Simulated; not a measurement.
# Carriers in HfO2

Aim: where do the bands of HfO2 have their extrema, how heavy are electrons and holes, and what Seebeck coefficient follows?

Calculated with an electronic-structure code; DFT PBEsol, scalar-relativistic, plane waves, PAW; PAW set soft_1.

## Step 1: Set-up

It takes space group Pnma (No. 62, orthorhombic). The conventional cell has a = 5.556 Å, b = 3.334 Å, c = 6.505 Å, α = 90.00°, β = 90.00°, γ = 90.00°. Nearest to Hf lie 9 O at 2.14 to 2.59 Å. Nearest to O lie 5 Hf at 2.16 to 2.59 Å. O has 4 Hf at 2.14 to 2.17 Å nearest. Farther neighbours and most contacts between anions are not listed.

Structure file:

```cif
data_structure
_symmetry_space_group_name_H-M 'P 1'
_symmetry_Int_Tables_number 1
_cell_length_a 5.5564
_cell_length_b 3.3336
_cell_length_c 6.5050
_cell_angle_alpha 90.000
_cell_angle_beta 90.000
_cell_angle_gamma 90.000
_cell_volume 120.49
loop_
_atom_site_label
_atom_site_type_symbol
_atom_site_fract_x
_atom_site_fract_y
_atom_site_fract_z
_atom_site_occupancy
Hf1 Hf 0.75132 0.25000 0.10787 1
Hf2 Hf 0.24868 0.75000 0.89213 1
Hf3 Hf 0.25132 0.25000 0.39213 1
Hf4 Hf 0.74868 0.75000 0.60787 1
O5 O 0.97921 0.75000 0.34145 1
O6 O 0.02079 0.25000 0.65855 1
O7 O 0.47921 0.75000 0.15855 1
O8 O 0.52079 0.25000 0.84145 1
O9 O 0.86050 0.75000 0.92340 1
O10 O 0.13950 0.25000 0.07660 1
O11 O 0.36050 0.75000 0.57660 1
O12 O 0.63950 0.25000 0.42340 1
```

## Step 2: A first look on a coarse mesh

A coarse mesh with broad smearing shows cheaply whether there is a gap and how far the cell is from rest. The later settings follow from it.

Input file input.yaml:

```yaml
crystal:
  lattice:
    - [5.556395, 0.0, 0.0]
    - [0.0, 3.333597, 0.0]
    - [0.0, 0.0, 6.504995]
  atoms:
    - { symbol: Hf, position: [0.751318, 0.25, 0.107871] }
    - { symbol: Hf, position: [0.248682, 0.75, 0.892129] }
    - { symbol: Hf, position: [0.251318, 0.25, 0.392129] }
    - { symbol: Hf, position: [0.748682, 0.75, 0.607871] }
    - { symbol: O, position: [0.979206, 0.75, 0.341453] }
    - { symbol: O, position: [0.020794, 0.25, 0.658547] }
    - { symbol: O, position: [0.479206, 0.75, 0.158547] }
    - { symbol: O, position: [0.520794, 0.25, 0.841453] }
    - { symbol: O, position: [0.860501, 0.75, 0.9234] }
    - { symbol: O, position: [0.139499, 0.25, 0.0766] }
    - { symbol: O, position: [0.360501, 0.75, 0.5766] }
    - { symbol: O, position: [0.639499, 0.25, 0.4234] }
kpoints:
  mp_grid: { grid: [4, 6, 4] }
hamiltonian:
  xc: pbesol
  pseudopotentials: { kind: paw, paw: { folder: soft_1 }, xc_functional: pbe }
scf:
  occupations: { method: gaussian, width: 0.1 }
output:
  forces: true
  stress: true
  eigenvalues: true
basis:
  ecutwfc: 600.0
```

On the command line:

```sh
$ dft run input.yaml --threads 8 --pin off --max-ram 16384MiB --backend cpu --events-out ev --progress --plain --runs-dir out
```

Numbers of over 12 decimals in the logs are rounded to 6 here.

Output:

```text
Engine: dft, aarch64-unknown-linux-gnu
Pseudopotentials: kind: paw
Pseudopotential: Hf, paw, valence charge 26, recommended cutoff 420 eV (normal), soft_1/Hf.paw
Pseudopotential: O, paw, valence charge 6, recommended cutoff 420 eV (normal), soft_1/O.paw
Functional definition: PBEsol
  exchange = pbesol_x
  correlation = pbesol_c
Crystal: 12 atoms, lattice volume = 120.491 Å³
Basis set: ecut = 600 eV, 4023 PW (Γ), exchange–correlation on 90×54×108 points (8 copies of the dense FFT grid, shifted against one another)
Bands: 92, of which v1, the nominal top of the filled ones, is band 76 counted from 1 (75 counted from 0)
Symmetry: 8 space group operations
Space group: Pnma (ITA 62), of the structure as read, at distance tolerance 4.9e-5 Å
k-points: 36 of 96
Non-local potential: Hf, projectors of the file, l = 0: 3, l = 1: 2, l = 2: 2, l = 3: 3
Non-local potential: O, projectors of the file, l = 0: 2, l = 1: 2, l = 2: 1
PAW form: soft (Blöchl's): semilocal exchange-correlation on the pseudo side does not see the compensation charge
PAW frozen core: Hf, regenerated for the run's functional, and the local potential with it (the file was generated under x = pbe(κ = 0.804, μ = 0.219515), c = pbe(β = 0.066725))
PAW frozen core: O, regenerated for the run's functional, and the local potential with it (the file was generated under x = pbe(κ = 0.804, μ = 0.219515), c = pbe(β = 0.066725))
PAW one-centre angular grid: Hf, 590 points (default); XC on 64 Gauss nodes
PAW one-centre angular grid: O, 110 points (default); XC on 64 Gauss nodes
Initial density: superposition of atomic densities (chi_scale 0.1, normalization cell, long waves kept (reshape's long-wave potential 0.00 eV rms))
Initial wavefunctions: pseudopotential atomic-orbital guess
Functional: x = pbesol(κ = 0.804, μ = 0.123457), c = pbesol(β = 0.046)
SCF iter   1: F=—  HF=-66905.671563 eV  |F-HF|=—  |Δ(HF+E_count)|=         —  Δρ=1.03e-1  dr2=9.63e0  ethr=3.10e-3  ⟨swp⟩=5.0  Hψ=10374  notcnv=0  defer=4
preconditioner: auto → Resta (q_TF=auto, 2.836 Å⁻¹)  ε∞=5.5  [insulator: Δε(μ)=2.358 eV  Ē_g=19.198 eV  σ=0.100 eV  W_gap=1.00  n_scr=42 (ndim 8)  ℏωp=40.6 eV  f_vac=0.000  D(μ)=0.00/eV (n_scr^D=0)  ε∞_Penn≈5.5]
SCF iter   2: F=—  HF=-66903.626593 eV  |F-HF|=—  |Δ(HF+E_count)|=    2.04e0  Δρ=4.35e-2  dr2=1.60e0  ethr=3.10e-3  ⟨swp⟩=2.9  Hψ=6664  notcnv=0  defer=340
SCF iter   3: F=—  HF=-66903.225451 eV  |F-HF|=—  |Δ(HF+E_count)|=   4.01e-1  Δρ=2.41e-2  dr2=5.25e-1  ethr=1.05e-3  ⟨swp⟩=2.0  Hψ=5108  notcnv=0  defer=340
SCF iter   4: F=—  HF=-66903.148376 eV  |F-HF|=—  |Δ(HF+E_count)|=   7.71e-2  Δρ=8.01e-3  dr2=3.37e-2  ethr=3.46e-4  ⟨swp⟩=2.0  Hψ=5944  notcnv=0  defer=340
SCF iter   5: F=—  HF=-66903.162177 eV  |F-HF|=—  |Δ(HF+E_count)|=   1.38e-2  Δρ=3.08e-3  dr2=8.28e-3  ethr=2.22e-5  ⟨swp⟩=2.0  Hψ=4842  notcnv=0  defer=196
automatic band count: iteration 5 solves 88 bands in place of 92: the levels show a gap, and the empty bands left out lie too high to hold charge; the band table lists the bands solved (type scf.n_extra_bands for more)
SCF iter   6: F=—  HF=-66903.161100 eV  |F-HF|=—  |Δ(HF+E_count)|=   1.08e-3  Δρ=1.24e-3  dr2=1.44e-3  ethr=5.44e-6  ⟨swp⟩=2.0  Hψ=5708  notcnv=0  defer=196
SCF iter   7: F=—  HF=-66903.161039 eV  |F-HF|=—  |Δ(HF+E_count)|=   6.14e-5  Δρ=4.14e-4  dr2=1.42e-4  ethr=9.50e-7  ⟨swp⟩=2.0  Hψ=5132  notcnv=0  defer=196
SCF iter   8: F=—  HF=-66903.161105 eV  |F-HF|=—  |Δ(HF+E_count)|=   6.63e-5  Δρ=1.79e-4  dr2=2.48e-5  ethr=9.36e-8  ⟨swp⟩=2.0  Hψ=5708  notcnv=0  defer=196
SCF iter   9: F=—  HF=-66903.161264 eV  |F-HF|=—  |Δ(HF+E_count)|=   1.60e-4  Δρ=1.85e-5  dr2=2.59e-7  ethr=1.63e-8  ⟨swp⟩=2.0  Hψ=5268  notcnv=0  defer=196
SCF iter  10: F=-66903.161265 eV  HF=-66903.161265 eV  |F-HF|=2.62e-10  |Δ(HF+E_count)|=   1.47e-7  Δρ=4.15e-6  dr2=1.23e-8  ethr=6.58e-11  ⟨swp⟩=10.9  Hψ=13972  notcnv=0
SCF 1 converged in 10 iterations: F = -66903.161265 eV  dr2 = 1.23e-8
  greatest PAW one-centre occupation: 0.999 electrons in one spin orbital (limit 2), on the Hf atom at site 3 (counted from 0), in its partial waves of l = 0
SCF converged after 10 iterations
Free energy (F): -66903.161265 eV
Harris-Foulkes:  -66903.161265 eV  (|F-HF|=2.62e-10)
Internal energy: -66903.161265 eV  (E = F + TS)
E sigma→0 (E₀):  -66903.161265 eV
Fermi energy:    17.615071 eV
--- Per-component energies (eV) ---
  E_band       = 241.333010
  E_kinetic    = 2966.065488
  E_local      = -26215.791934  (includes V_loc(G=0)·N_el)
  E_nonlocal   = 704.077587
  E_hartree    = 12568.307371
  E_xc         = -1623.712090
  E_vxc        = -1744.656217  (∫ρ·V_xc dr)
  E_paw        = -31568.603458  (= ΣΔE_a)
  E_vpaw       = -604.968300  (= ΣTr[D̂ρ^β])
  E_aug_tail   = 0.001662  (compensation charges beyond the density's cutoff)
  E_ewald      = -23738.792418
  E_core_change = 5.286528  (= ΣΔE_core)
  E_smearing   = -0.000000  (= −TS)
  E_closure    = -0.000000  (closes the sum)
  Σ components = -66903.161265   (vs F -66903.161265, Δ=0.00e0)
--- Forces (eV/Å), atoms counted from 1 ---
  atom   1  Hf     0.00258869     0.00000000     0.01768616
  atom   2  Hf    -0.00258869     0.00000000    -0.01768616
  atom   3  Hf     0.00258869     0.00000000    -0.01768616
  atom   4  Hf    -0.00258869     0.00000000     0.01768616
  atom   5  O      0.00113220     0.00000000     0.02131852
  atom   6  O     -0.00113220     0.00000000    -0.02131852
  atom   7  O      0.00113220     0.00000000    -0.02131852
  atom   8  O     -0.00113220     0.00000000     0.02131852
  atom   9  O      0.00728732     0.00000000    -0.00023383
  atom  10  O     -0.00728732     0.00000000     0.00023383
  atom  11  O      0.00728732     0.00000000     0.00023383
  atom  12  O     -0.00728732     0.00000000    -0.00023383
  max |Σ_I F_I| component: 9.97e-18 eV/Å
--- Stress (GPa, compression-positive) ---
       -5.790834       0.000000       0.000000
        0.000000      -5.836961       0.000000
        0.000000       0.000000      -5.641227
  P = ⅓ Tr σ = -5.7563 GPa (-57.563 kbar)
--- Band table (eV; the first three rows and the last of 36) ---
  k-point 0: bands = [... 72 lower, 15.1341, 15.6046, 15.8939, 15.9384, 19.2917, 20.2072, 20.3125, 20.8637, ... 8 higher]
  k-point 1: bands = [... 72 lower, 15.3337, 15.4955, 15.5991, 15.7654, 19.6158, 20.2946, 20.3679, 20.9746, ... 8 higher]
  k-point 2: bands = [... 72 lower, 15.3824, 15.3824, 15.5460, 15.5460, 20.1541, 20.1541, 20.9091, 20.9091, ... 8 higher]
  k-point 35: bands = [... 72 lower, 15.2223, 15.2223, 15.2223, 15.2223, 21.7111, 21.7111, 21.7111, 21.7111, ... 8 higher]
```

Run time: 8.2 s. Hardware: 8 threads of Arm Neoverse V1, shared host; peak memory 1.3 GiB.

A gap read on the k-mesh alone can miss the band edges.

This step gave:

```yaml
free_energy: -66903.1613 eV
pressure: -5.756 GPa
energy_per_atom: -5575.2634 eV
volume_per_atom: 10.04 Å³/atom
vbm_k: 0, 0, 0
cbm_k: 0, 0, 0
gap_on_the_ground_state_mesh: 3.353 eV
direct_gap_on_the_ground_state_mesh: 3.353 eV
```

The cell starts stretched (-5.8 GPa), and the mesh shows a gap of 3.35 eV.

## Step 3: Relaxing the structure

Gaps and masses hang on the geometry, which is therefore relaxed at this level first.

input.yaml: that of step 2 with these lines changed.

```diff
@@ -24,3 +24,3 @@
 scf:
-  occupations: { method: gaussian, width: 0.1 }
+  occupations: { method: gaussian, width: 0.02 }
 output:
@@ -31 +31,6 @@
   ecutwfc: 600.0
+relax:
+  adjacent_minimum: "off"
+  f_tol: 0.005
+  max_steps: 80
+  cell: { stress_tol: 0.05 }
```

Output:

```text
[...]
Crystal: 12 atoms, lattice volume = 120.491 Å³
Basis set: ecut = 600 eV, 4023 PW (Γ), exchange–correlation on 90×54×108 points (8 copies of the dense FFT grid, shifted against one another)
Bands: 92, of which v1, the nominal top of the filled ones, is band 76 counted from 1 (75 counted from 0)
Symmetry: 8 space group operations
[...]
k-points: 36 of 96
[...]
SCF iter   1: F=—  HF=-66905.671552 eV  |F-HF|=—  |Δ(HF+E_count)|=         —  Δρ=1.03e-1  dr2=9.63e0  ethr=3.10e-3  ⟨swp⟩=5.9  Hψ=10007  notcnv=0  defer=86
[...]
SCF iter  10: F=-66903.161265 eV  HF=-66903.161265 eV  |F-HF|=1.89e-10  |Δ(HF+E_count)|=   1.47e-7  Δρ=4.14e-6  dr2=1.22e-8  ethr=6.58e-11  ⟨swp⟩=10.3  Hψ=15129  notcnv=0
SCF 1 converged in 10 iterations: F = -66903.161265 eV  dr2 = 1.22e-8
[...]
relax step   1: F+E_penalty+E_count = -66903.16126460 eV  Δ(F+E_penalty+E_count) = +0.000e0 eV  max|allowed force component| = 2.132e-2 eV/Å  Δτ_max = 0.0000 Å  P = -5.756 GPa  Ω = 120.491 Å³  (10 SCF iters, dr2 threshold 1.00e-7 eV, accepted)
Crystal: 12 atoms, lattice volume = 117.116 Å³
Basis set: ecut = 600 eV, 3929 PW (Γ), exchange–correlation on 90×54×108 points (8 copies of the dense FFT grid, shifted against one another)
[...]
iter 1 solved again at ethr=1.05e-5 eV; its pass at ethr=3.10e-3 eV (dr2=1.59e-2 eV) is discarded
[...]
SCF iter   7: F=-66903.205811 eV  HF=-66903.205812 eV  |F-HF|=7.33e-7  |Δ(HF+E_count)|=   3.43e-8  Δρ=3.09e-5  dr2=8.13e-7  ethr=7.89e-10  ⟨swp⟩=7.5  Hψ=15482  notcnv=0
SCF 2 converged in 7 iterations: F = -66903.205811 eV  dr2 = 8.13e-7
[...]
relax step   2: F+E_penalty+E_count = -66903.20581135 eV  Δ(F+E_penalty+E_count) = -4.455e-2 eV  max|allowed force component| = 1.872e-1 eV/Å  Δτ_max = 0.0155 Å  P = +1.577 GPa  Ω = 117.116 Å³  energy of the carried Pulay correction = +5.576e-4 eV  (7 SCF iters, dr2 threshold 1.20e-6 eV, accepted)
Crystal: 12 atoms, lattice volume = 117.704 Å³
Basis set: ecut = 600 eV, 3939 PW (Γ), exchange–correlation on 90×54×108 points (8 copies of the dense FFT grid, shifted against one another)
[...]
SCF iter   6: F=-66903.213195 eV  HF=-66903.213195 eV  |F-HF|=5.87e-8  |Δ(HF+E_count)|=   2.09e-7  Δρ=1.61e-5  dr2=1.86e-7  ethr=7.89e-10  ⟨swp⟩=6.3  Hψ=14889  notcnv=0
SCF 3 converged in 6 iterations: F = -66903.213195 eV  dr2 = 1.86e-7
relax step   3: F+E_penalty+E_count = -66903.21319518 eV  Δ(F+E_penalty+E_count) = -7.384e-3 eV  max|allowed force component| = 9.636e-2 eV/Å  Δτ_max = 0.0107 Å  P = +0.276 GPa  Ω = 117.704 Å³  energy of the carried Pulay correction = +4.593e-4 eV  (6 SCF iters, dr2 threshold 1.20e-6 eV, accepted)
[...]
relax step   4: F+E_penalty+E_count = -66903.21572497 eV  Δ(F+E_penalty+E_count) = -2.530e-3 eV  max|allowed force component| = 5.423e-2 eV/Å  Δτ_max = 0.0188 Å  P = -0.069 GPa  Ω = 117.449 Å³  energy of the carried Pulay correction = +5.018e-4 eV  (7 SCF iters, dr2 threshold 5.80e-7 eV, accepted)
[...]
relax step   5: F+E_penalty+E_count = -66903.21721906 eV  Δ(F+E_penalty+E_count) = -1.494e-3 eV  max|allowed force component| = 1.618e-2 eV/Å  Δτ_max = 0.0064 Å  P = -0.043 GPa  Ω = 117.541 Å³  energy of the carried Pulay correction = +4.865e-4 eV  (7 SCF iters, dr2 threshold 1.84e-7 eV, accepted)
[...]
relax step   6: F+E_penalty+E_count = -66903.21738615 eV  Δ(F+E_penalty+E_count) = -1.671e-4 eV  max|allowed force component| = 5.522e-3 eV/Å  Δτ_max = 0.0029 Å  P = -0.012 GPa  Ω = 117.518 Å³  energy of the carried Pulay correction = +4.903e-4 eV  (5 SCF iters, dr2 threshold 6.69e-8 eV, accepted)
[...]
relax step   7: F+E_penalty+E_count = -66903.21739250 eV  Δ(F+E_penalty+E_count) = -6.351e-6 eV  max|allowed force component| = 1.224e-3 eV/Å  Δτ_max = 0.0003 Å  P = +0.001 GPa  Ω = 117.515 Å³  energy of the carried Pulay correction = +4.909e-4 eV  (6 SCF iters, dr2 threshold 1.91e-9 eV, accepted)
[...]
SCF iter   4: F=-66903.216913 eV  HF=-66903.216913 eV  |F-HF|=0.00e0  |Δ(HF+E_count)|=  2.04e-10  Δρ=2.36e-7  dr2=1.91e-11  ethr=1.00e-12  ⟨swp⟩=4.4  Hψ=11730  notcnv=0
SCF 8 converged in 4 iterations: F = -66903.216913 eV  dr2 = 1.91e-11
relax step   8: F+E_penalty+E_count = -66903.21691279 eV  Δ(F+E_penalty+E_count) = +4.797e-4 eV  max|allowed force component| = 1.249e-3 eV/Å  Δτ_max = 0.0000 Å  P = -0.000 GPa  Ω = 117.515 Å³  stress off target by 4.07e-3 GPa  SCF on the basis re-selected at this cell (its energy is not comparable with the rows above)  (4 SCF iters)
basis re-selected at this cell: Δ(F+E_penalty+E_count) = +4.797e-4 eV, ΔP = -0.001 GPa vs the last step (what re-selecting the basis moved, of the pressure what is left beyond the Pulay correction that the steps carried, after the strain that the cell walked since its last selection, with what the two solves' SCF thresholds leave and, on support functions, any second-order correction that the steps lacked; it is no m [...]
SCF converged after 4 iterations
Free energy (F): -66903.216913 eV
[...]
Internal energy: -66903.216913 eV  (E = F + TS)
E sigma→0 (E₀):  -66903.216913 eV
Fermi energy:    18.121936 eV
[...]
--- Forces (eV/Å), atoms counted from 1 ---
  atom   1  Hf    -0.00051683    -0.00000000     0.00124866
  atom   2  Hf     0.00051683    -0.00000000    -0.00124866
  atom   3  Hf    -0.00051683    -0.00000000    -0.00124866
  atom   4  Hf     0.00051683     0.00000000     0.00124866
  atom   5  O      0.00005368     0.00000000     0.00005273
  atom   6  O     -0.00005368     0.00000000    -0.00005273
  atom   7  O      0.00005368     0.00000000    -0.00005273
  atom   8  O     -0.00005368     0.00000000     0.00005273
  atom   9  O      0.00017345     0.00000000    -0.00095817
  atom  10  O     -0.00017345     0.00000000     0.00095817
  atom  11  O      0.00017345     0.00000000     0.00095817
  atom  12  O     -0.00017345     0.00000000    -0.00095817
  max |Σ_I F_I| component: 1.21e-17 eV/Å
--- Stress (GPa, compression-positive) ---
       -0.003440       0.000000       0.000000
        0.000000       0.004065       0.000000
        0.000000       0.000000      -0.001083
  P = ⅓ Tr σ = -0.0002 GPa (-0.002 kbar)
--- Band table (eV; the first three rows and the last of 36) ---
  k-point 0: bands = [... 72 lower, 15.6245, 16.1914, 16.4146, 16.4744, 19.7695, 20.8758, 20.8783, 21.4646, ... 12 higher]
  k-point 1: bands = [... 72 lower, 15.8654, 16.0199, 16.1848, 16.2850, 20.1193, 20.8563, 21.0026, 21.5749, ... 12 higher]
  k-point 2: bands = [... 72 lower, 15.8965, 15.8965, 16.1096, 16.1096, 20.7095, 20.7095, 21.4301, 21.4301, ... 12 higher]
  k-point 35: bands = [... 72 lower, 15.7589, 15.7589, 15.7589, 15.7589, 22.4748, 22.4748, 22.4748, 22.4748, ... 12 higher]
--- Relaxed structure (7 steps of the walk, 7 accepted, 1 SCFs on fresh bases) ---
  F+E_penalty+E_count = -66903.21691279 eV   max|allowed force component| = 1.249e-3 eV/Å   (the final SCF, on the basis selected at the relaxed cell)
  cell:  # Å, volume = 117.5146 Å³
    - [5.527166, 0.0, 0.0]
    - [0.0, 3.294129, 0.0]
    - [0.0, 0.0, 6.454293]
  atoms:
    - { symbol: Hf, position: [0.753136, 0.25, 0.111261] }
    - { symbol: Hf, position: [0.246864, 0.750000, 0.888739] }
    - { symbol: Hf, position: [0.253136, 0.25, 0.388739] }
    - { symbol: Hf, position: [0.746864, 0.750000, 0.611261] }
    - { symbol: O, position: [0.976468, 0.750000, 0.339473] }
    - { symbol: O, position: [0.023532, 0.25, 0.660527] }
    - { symbol: O, position: [0.476468, 0.750000, 0.160527] }
    - { symbol: O, position: [0.523532, 0.25, 0.839473] }
    - { symbol: O, position: [0.859652, 0.750000, 0.925411] }
    - { symbol: O, position: [0.140348, 0.25, 0.074589] }
    - { symbol: O, position: [0.359652, 0.750000, 0.574589] }
    - { symbol: O, position: [0.640348, 0.25, 0.425411] }
```

Run time: 59 s. Hardware: 8 threads; peak memory 1.3 GiB.

Step by step:

```
step  energy less that of the first step (eV)  largest force component (eV/Å)  pressure (GPa)  volume (Å³)
   1                                   0.0000                          0.0213           -5.76       120.49
   2                                  -0.0445                          0.1872            1.58       117.12
   3                                  -0.0519                          0.0964            0.28       117.70
   4                                  -0.0545                          0.0542           -0.07       117.45
   5                                  -0.0560                          0.0162           -0.04       117.54
   6                                  -0.0561                          0.0055           -0.01       117.52
   7                                  -0.0561                          0.0012            0.00       117.51
  8*                                  -0.0556                          0.0012            0.00       117.51
```

Relaxation steps marked * repeat the geometry before them on a plane-wave basis chosen anew for their cell, so energy and pressure can jump there.

The run keeps the 8 symmetry operations that it works with, so distortions that break them were not tested.

```
conventional cell, symmetrised  before  after  change
                         a (Å)   5.556  5.527  -0.5 %
                         b (Å)   3.334  3.294  -1.2 %
                         c (Å)   6.505  6.454  -0.8 %
              volume (Å³/atom)   10.04   9.79  -2.5 %
```

The atoms that moved most (Å, as changes of fractional coordinates times the final cell):

```
atom      dx     dy      dz  length
 Hf3   0.010  0.000  -0.022   0.024
 Hf4  -0.010  0.000   0.022   0.024
 Hf1   0.010  0.000   0.022   0.024
 Hf2  -0.010  0.000  -0.022   0.024
  O5  -0.015  0.000  -0.013   0.020
  O6   0.015  0.000   0.013   0.020
  O7  -0.015  0.000   0.013   0.020
  O8   0.015  0.000  -0.013   0.020
```

This step gave:

* free energy: -66903.2169 eV
* pressure: -1.53e-4 GPa
* energy per atom: -5575.2681 eV
* volume per atom: 9.793 Å³/atom
* gap on the ground-state mesh: 3.295 eV
* direct gap on the ground-state mesh: 3.295 eV

The relaxation ends with a largest force component of 0.0012 eV/Å and a pressure of 0.00 GPa.

(Part 1 of 4 ends here.)

[Launcher and loader lines and one remark on files are left out of these logs.]

[Logs are printed without paths, hosts, clocks, repeated set-up lines and the standing remarks that a program may print on its own settings, such as how far it seeks lower states.]

[Hosts, paths, dates, database ids (printed as entryN), source tags and the programs' standing remarks are cut or masked in the printed files.]
